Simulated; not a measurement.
## Effective band structure of BN with a B vacancy

Wanted: the spectral function A(k,E) of BN with a B vacancy along the parent's path.

Main program and level: unnamed code; DFT, PBE, plane-wave PAW, default files, scalar-relativistic.

Most raw output is cut from this account.

The database entry behind the starting cell has ideal inner coordinates that were not refined, so it need not match the best structure at ambient conditions.

## 1. The host crystal

Symmetry: P6_3mc, No. 186, hexagonal system. Conventional cell: a = 2.536 Å, b = 2.536 Å, c = 4.199 Å, α = 90.00°, β = 90.00°, γ = 120.00°. Nearest to N lie 4 B at 1.56 to 1.57 Å. B has 4 N at 1.56 to 1.57 Å nearest. Farther neighbours and most contacts between anions are not listed.

As a file:

```cif
data_structure
_symmetry_space_group_name_H-M 'P6_3mc'
_symmetry_Int_Tables_number 186
_cell_length_a 2.5360
_cell_length_b 2.5360
_cell_length_c 4.1990
_cell_angle_alpha 90.000
_cell_angle_beta 90.000
_cell_angle_gamma 120.000
_cell_volume 23.39
loop_
_atom_site_label
_atom_site_type_symbol
_atom_site_symmetry_multiplicity
_atom_site_Wyckoff_symbol
_atom_site_fract_x
_atom_site_fract_y
_atom_site_fract_z
_atom_site_occupancy
N1 N 2 b 0.33333 0.66667 0.87500 1
B1 B 2 b 0.33333 0.66667 0.50000 1
```

## 2. The host crystal

The perfect host is the reference for the supercell.

The input, input.yaml:

```yaml
crystal:
  lattice:
    - [2.536, 0.0, 0.0]
    - [-1.268, 2.196240424, 0.0]
    - [0.0, 0.0, 4.199]
  atoms:
    - { symbol: "N", position: [0.3333333333, 0.6666666667, 0.875] }
    - { symbol: "N", position: [0.6666666667, 0.3333333333, 0.375] }
    - { symbol: B, position: [0.3333333333, 0.6666666667, 0.5] }
    - { symbol: B, position: [0.6666666667, 0.3333333333, 0.0] }
kpoints:
  mp_grid: { grid: [12, 12, 6] }
  band_path:
    path:
      - [0.0, 0.0, 0.0]
      - [0.5, 0.0, 0.0]
      - [0.333333, 0.333333, 0.0]
      - [0.0, 0.0, 0.0]
      - [0.0, 0.0, 0.5]
      - [0.5, 0.0, 0.5]
      - [0.333333, 0.333333, 0.5]
    npoints: 11
scf:
  occupations: { method: fermi_dirac, width: 0.02 }
  n_extra_bands: 12
hamiltonian:
  xc: pbe
  pseudopotentials: { kind: paw }
output:
  forces: true
  stress: true
  dos:
    projected: true
    de: 0.05
    e_range: [-30, 12]
    nscf_kmesh: { grid: [18, 18, 10] }
  fatbands: true
```

Launch:

```bash
dft run input.yaml --threads 2 --pin off --max-ram 6144MiB --backend cpu --events-out ev --progress --plain --runs-dir out
```

It took 6 s on 2 threads of Arm Neoverse V1, shared host; peak memory 0.3 GiB.

Numbers from this step:

```
free energy                                    : -1084.4708 eV
Fermi energy                                   : 14.10 eV
symmetry operations                            : 12
pressure                                       : 7.980 GPa
gap on the k-mesh                              : 5.218 eV
zero of energy                                 : valence-band maximum
share of occupied states in no projected shell : 0.0026 of the occupied states in the window
gap on the path                                : 5.218 eV
least direct gap on the path                   : 8.358 eV
valence top on path                            : 0 eV
```

Electronic bands along the path, in eV, zero at the valence-band maximum; v1 is the highest filled band, c1 the lowest empty one:

```tsv
point	v4	v3	v2	v1	c1
Γ	-2.13	-0.25	0.00	0.00	8.45
0.45 of the way	-3.64	-3.28	-1.37	-1.01	7.49
M	-6.95	-5.03	-4.44	-2.14	6.78
0.45 of the way	-6.64	-6.34	-4.58	-3.42	6.62
K	-7.25	-5.51	-5.45	-5.45	5.22
0.45 of the way	-6.24	-4.06	-2.57	-2.26	8.12
Γ	-2.13	-0.25	0.00	0.00	8.45
0.45 of the way	-1.92	-1.83	-0.32	-0.32	8.82
A	-1.18	-1.18	-1.18	-1.18	9.61
0.55 of the way	-4.14	-4.14	-2.87	-2.87	7.78
L	-3.81	-3.81	-3.59	-3.59	6.65
0.55 of the way	-6.04	-6.04	-3.19	-3.19	8.22
H	-7.82	-7.82	-3.05	-3.05	9.39
```

Of the projections kept (N s, N p, B s, B p, not projected), the largest for each band there; the rest of the weight can lie on other orbitals:

```tsv
point	v4	v3	v2	v1	c1
Γ	N p 0.75	N p 0.88	N p 0.91	N p 0.91	B p 0.89
M	N p 0.66	N p 0.65	N p 0.62	N p 0.76	B p 0.41
K	N p 0.62	N p 0.68	N p 0.65	N p 0.65	B p 0.56
Γ	N p 0.75	N p 0.88	N p 0.91	N p 0.91	B p 0.89
A	N p 0.81	N p 0.81	N p 0.81	N p 0.81	B p 0.37
L	N p 0.69	N p 0.69	N p 0.72	N p 0.72	B p 0.56
```

The DOS has structure finer than the step of the table below, so its rows give means over 1 eV, whole bins alone (the curve runs from -22.0 to 14.5 eV). Peaks (eV: height): total -15.0: 1.80, -3.1: 2.76, 10.7: 3.04, 12.6: 2.30; N 2p -9.1: 0.944, -7.7: 0.852, -3.1: 1.96, 10.7: 0.527; B 2p 8.1: 0.897, 9.1: 1.02, 10.7: 1.48, 12.6: 0.903; B 2s -9.0: 0.222, -7.7: 0.174, 10.6: 0.416, 12.6: 0.458; N 2s -14.9: 1.07, 8.1: 0.270, 11.1: 0.225.

DOS against E, zero at the valence-band maximum; means over each step; values in states/eV/cell:

```tsv
E (eV)	total	N 2p	B 2p	B 2s	N 2s
-21	0.00127	7.5e-6	5.0e-5	6.5e-4	5.6e-4
-20	0.180	0.00598	0.0357	0.0652	0.0729
-19	0.353	0.0199	0.105	0.0869	0.140
-18	0.502	0.0332	0.162	0.0932	0.212
-17	0.724	0.0443	0.234	0.103	0.340
-16	1.10	0.0436	0.359	0.106	0.584
-15	1.14	0.0199	0.412	0.0325	0.670
-14	0.00151	9.2e-6	5.4e-4	4.9e-6	9.5e-4
-13	0	0	0	0	0
-12	0	0	0	0	0
-11	0.0231	0.0137	0.00522	0.00369	3.3e-4
-10	0.510	0.313	0.0960	0.0832	0.0151
-9	1.33	0.807	0.274	0.187	0.0521
-8	1.07	0.657	0.207	0.139	0.0652
-7	1.02	0.630	0.231	0.101	0.0537
-6	1.18	0.753	0.290	0.0894	0.0489
-5	1.41	0.921	0.371	0.0719	0.0388
-4	1.71	1.16	0.451	0.0614	0.0320
-3	2.06	1.47	0.520	0.0397	0.0218
-2	1.13	0.855	0.244	0.0138	0.00865
-1	0.487	0.399	0.0804	0.00290	0.00255
0	0.0733	0.0642	0.00846	8.8e-5	1.4e-4
1	0	0	0	0	0
2	0	0	0	0	0
3	0	0	0	0	0
4	0	0	0	0	0
5	0.00545	0.00132	0.00299	3.0e-6	2.5e-6
6	0.0922	0.0229	0.0490	3.8e-4	6.5e-4
7	0.966	0.117	0.477	0.0802	0.169
8	1.32	0.159	0.705	0.0995	0.220
9	1.33	0.191	0.791	0.0717	0.154
10	0.991	0.145	0.548	0.109	0.0910
11	2.27	0.380	1.06	0.301	0.196
12	1.52	0.290	0.631	0.275	0.139
13	1.84	0.386	0.700	0.384	0.166
14	1.47	0.333	0.550	0.316	0.138
```

Simulated valence spectra by photon energy, shown to 13 eV, since a deeper line would dwarf them at some energies; the 100 % can be that line's tail at the edge; this run's widths, added to any smearing of the DOS itself: Gaussian 0.6 eV, Lorentzian 0.1 eV plus 0.03 an eV of depth. The intensity by binding energy, zero at the valence-band maximum; values in % of the maximum within 13 eV:

```tsv
binding energy (eV)	21.2 eV	100 eV	1486.7 eV	8047.8 eV	9251.7 eV
-1	0.890	1.01	1.34	1.29	1.29
0	5.07	5.39	3.20	2.05	2.03
1	26.5	27.5	13.4	6.97	6.80
2	56.7	57.4	30.8	17.9	17.5
3	98.1	98.0	59.8	39.1	38.5
4	80.1	81.6	67.2	53.2	52.8
5	65.2	68.2	71.5	62.7	62.5
6	53.5	58.9	79.8	75.6	75.5
7	46.1	53.3	86.0	84.6	84.6
8	45.5	55.0	99.0	98.9	98.9
9	51.9	60.9	97.2	93.2	93.0
10	23.1	27.5	44.4	42.3	42.2
11	3.76	5.23	13.2	14.2	14.2
12	-	2.92	13.6	15.9	15.9
```

The spectra weight each projected shell by its atomic cross section (Dirac–Hartree–Slater) and angular factor, for linear light with the analyser at 0° from the polarisation. Broadening, on top of any smearing of the DOS itself: a Gaussian of 0.6 eV and a Lorentzian of 0.1 eV plus 0.03 times the binding energy (full widths), Fermi edge at 300 K. Curves are cut 10 eV under the photon energy, above any shell that the free atom's threshold puts out of reach, or at the lower edge of the window: 11.2 eV at 21.2 eV, 22 eV at 100 eV, 22 eV at 1486.7 eV, 22 eV at 8047.8 eV and 22 eV at 9251.7 eV. Dipole terms alone, which is rough above 3 keV; no background, satellites or final-state effects.

Share of each shell in the spectrum's area (%), by photon energy:

```tsv
shell	21.2 eV	100 eV	1486.7 eV	8047.8 eV	9251.7 eV
N 2s	0.0	28.2	82.2	89.5	89.7
N 2p	80.2	59.5	6.6	1.0	0.9
B 2s	2.9	7.8	11.0	9.5	9.4
B 2p	16.9	4.5	0.2	0.0	0.0
```

Cross sections used, in Mb an electron:

```tsv
shell	21.2 eV	100 eV	1486.7 eV	8047.8 eV	9251.7 eV
N 2s	-	0.23	5.8e-4	4.1e-6	2.6e-6
N 2p	3.1	0.17	2.8e-5	3.6e-8	2.1e-8
B 2s	0.80	0.12	1.4e-4	7.9e-7	5.0e-7
B 2p	1.6	0.027	2.4e-6	2.6e-9	1.4e-9
```

At this lattice the functional leaves a pressure of 8.0 GPa, which widens the bands against the functional's own equilibrium.

## 3. Relaxation

System of this step: B15N16. The cell holds 31 atoms: 16 N and 15 B. Its edges and angles: a = 6.077 Å, b = 6.077 Å, c = 6.585 Å, α = 116.1°, β = 63.9°, γ = 87.4°. It derives from BN. How the cell was made: vacancy; removed: B. Nearest the centre at fractional (0.958, 0.208, 0.750): N9 at 1.56 Å, N13 at 1.56 Å, N15 at 1.56 Å, N7 at 1.57 Å, B18 at 2.54 Å, B21 at 2.54 Å, B17 at 2.54 Å, B20 at 2.54 Å.

Atoms near a foreign or missing neighbour move off the ideal sites, so they are relaxed first.

The input, input.yaml:

```yaml
crystal:
  lattice:
    - [-3.804, 2.196240424, 4.199]
    - [-3.804, 2.196240424, -4.199]
    - [-2.536, -4.392480848, 4.199]
  atoms:
    - { symbol: "N", position: [0.5208333334, 0.1458333333, 0.5] }
    - { symbol: "N", position: [0.0208333334, 0.6458333334, 0.5] }
    - { symbol: "N", position: [0.8958333334, 0.2708333334, 0.25] }
    - { symbol: "N", position: [0.3958333334, 0.7708333334, 0.25], spin: 0.3 }
    - { symbol: "N", position: [0.2708333334, 0.3958333333, 0.0], spin: 0.3 }
    - { symbol: "N", position: [0.7708333333, 0.8958333333, 0.0], spin: 0.3 }
    - { symbol: "N", position: [0.1458333334, 0.0208333333, 0.75], spin: 0.3 }
    - { symbol: "N", position: [0.6458333333, 0.5208333334, 0.75], spin: 0.3 }
    - { symbol: "N", position: [0.1041666666, 0.2291666666, 0.5], spin: 0.3 }
    - { symbol: "N", position: [0.6041666666, 0.7291666667, 0.5] }
    - { symbol: "N", position: [0.4791666666, 0.3541666667, 0.25] }
    - { symbol: "N", position: [0.9791666666, 0.8541666667, 0.25], spin: 0.3 }
    - { symbol: "N", position: [0.8541666666, 0.4791666667, 0.0], spin: 0.3 }
    - { symbol: "N", position: [0.3541666666, 0.9791666667, 0.0] }
    - { symbol: "N", position: [0.7291666666, 0.1041666667, 0.75], spin: 0.3 }
    - { symbol: "N", position: [0.2291666666, 0.6041666666, 0.75], spin: 0.3 }
    - { symbol: B, position: [0.3333333334, 0.3333333333, 0.5], spin: 0.3 }
    - { symbol: B, position: [0.8333333334, 0.8333333334, 0.5], spin: 0.3 }
    - { symbol: B, position: [0.7083333333, 0.4583333334, 0.25] }
    - { symbol: B, position: [0.2083333334, 0.9583333334, 0.25], spin: 0.3 }
    - { symbol: B, position: [0.0833333334, 0.5833333333, 0.0], spin: 0.3 }
    - { symbol: B, position: [0.5833333333, 0.0833333333, 0.0], spin: 0.3 }
    - { symbol: B, position: [0.4583333334, 0.7083333334, 0.75] }
    - { symbol: B, position: [0.9166666666, 0.4166666666, 0.5], spin: 0.3 }
    - { symbol: B, position: [0.4166666666, 0.9166666667, 0.5], spin: 0.3 }
    - { symbol: B, position: [0.2916666666, 0.5416666667, 0.25] }
    - { symbol: B, position: [0.7916666667, 0.0416666667, 0.25] }
    - { symbol: B, position: [0.6666666666, 0.6666666667, 0.0], spin: 0.3 }
    - { symbol: B, position: [0.1666666666, 0.1666666667, 0.0], spin: 0.3 }
    - { symbol: B, position: [0.5416666666, 0.2916666666, 0.75], spin: 0.3 }
    - { symbol: B, position: [0.0416666666, 0.7916666666, 0.75], spin: 0.3 }
magnetization:
  spin_polarized: true
kpoints:
  mp_grid: { grid: [4, 4, 4] }
scf:
  occupations: { method: fermi_dirac, width: 0.02 }
  n_extra_bands: 22
hamiltonian:
  xc: pbe
  pseudopotentials: { kind: paw }
output:
  forces: true
relax:
  f_tol: 0.04
  max_steps: 40
```

Run time: 3.2 min. Hardware: 2 threads; peak memory 1 GiB.

Step by step:

```tsv
step	energy less that of the first step (eV)	largest force component (eV/Å)
1	0.0000	2.7033
2	-0.6243	0.7888
3	-0.7745	0.1146
4	-0.7773	0.0231
```

The atoms that moved most (Å):

```tsv
atom	dx	dy	dz	length
N15	0.109	-0.063	-0.049	0.135
N13	-0.109	-0.060	-0.048	0.133
N9	-0.002	0.124	-0.048	0.133
N7	-0.001	0.001	0.129	0.129
B20	-0.006	-0.019	0.006	0.021
B19	0.013	0.015	0.006	0.021
N8	0.001	-0.001	0.018	0.019
B23	0.007	-0.004	0.016	0.018
```

The relaxed structure:

```xyz
31
Lattice="-3.8040 2.1962 4.1990 -3.8040 2.1962 -4.1990 -2.5360 -4.3925 4.1990" Properties=species:S:1:pos:R:3 pbc="T T T"
N    -3.8000   -0.7293    3.6668
N    -3.8100   -0.7303   -0.5320
N    -5.0670    1.4657    3.6664
N    -5.0709    1.4591   -0.5326
N    -2.5364    1.4593   -0.5322
N    -6.3445    3.6647   -0.5320
N    -2.5370   -2.9278    3.8032
N    -6.3388   -0.7328    3.6926
N    -2.5383   -1.3398    1.5265
N    -6.3357    0.7273    1.5837
N    -3.8078    0.7425    1.5664
N    -7.6189    2.9264    1.5664
N    -5.1809    2.8681    1.5265
N    -5.0657    2.9270   -2.6153
N    -4.9630   -1.5271    5.7250
N    -5.0671   -1.4670    1.5839
B    -3.7993   -0.7420    2.1032
B    -7.6237    1.4693    2.1037
B    -5.0587    1.4787    2.1058
B    -5.0780    1.4453   -2.0932
B    -2.5250    1.4651   -2.0958
B    -2.5483    1.4751    2.1037
B    -6.3327   -0.7363    2.1154
B    -6.3412    0.7391    4.2096
B    -6.3386    0.7308   -0.0128
B    -3.8053    0.7326   -0.0040
B    -3.8051    0.7329    4.1950
B    -5.0786    2.9259    0.0106
B    -1.2662    0.7315   -0.0128
B    -5.0643   -1.4686    4.2095
B    -5.0731   -1.4635   -0.0121
```

Numbers from this step:

```
free energy             : -8512.0217 eV
energy at zero smearing : -8512.0216 eV
Fermi energy            : 11.07 eV
gap by band count       : 0.1249 eV
magnetization           : 2.998 μB
absolute magnetization  : 3.192 μB
symmetry operations     : 1
```

The relaxation ends 25 meV an atom lower, with a largest force component of 0.023 eV/Å.

(Continued in part 2 of 2.)

[Logs are printed without paths, hosts, clocks, repeated set-up lines and the standing remarks that a program may print on its own settings, such as how far it seeks lower states.]

[Hosts, paths, dates, database ids (printed as entryN), source tags and the programs' standing remarks are cut or masked in the printed files.]

[Maps of the electrostatic potential energy from the program leave out the sawtooth potential of an applied field or a dipole correction, so their vacuum need not be flat; work functions include it.]
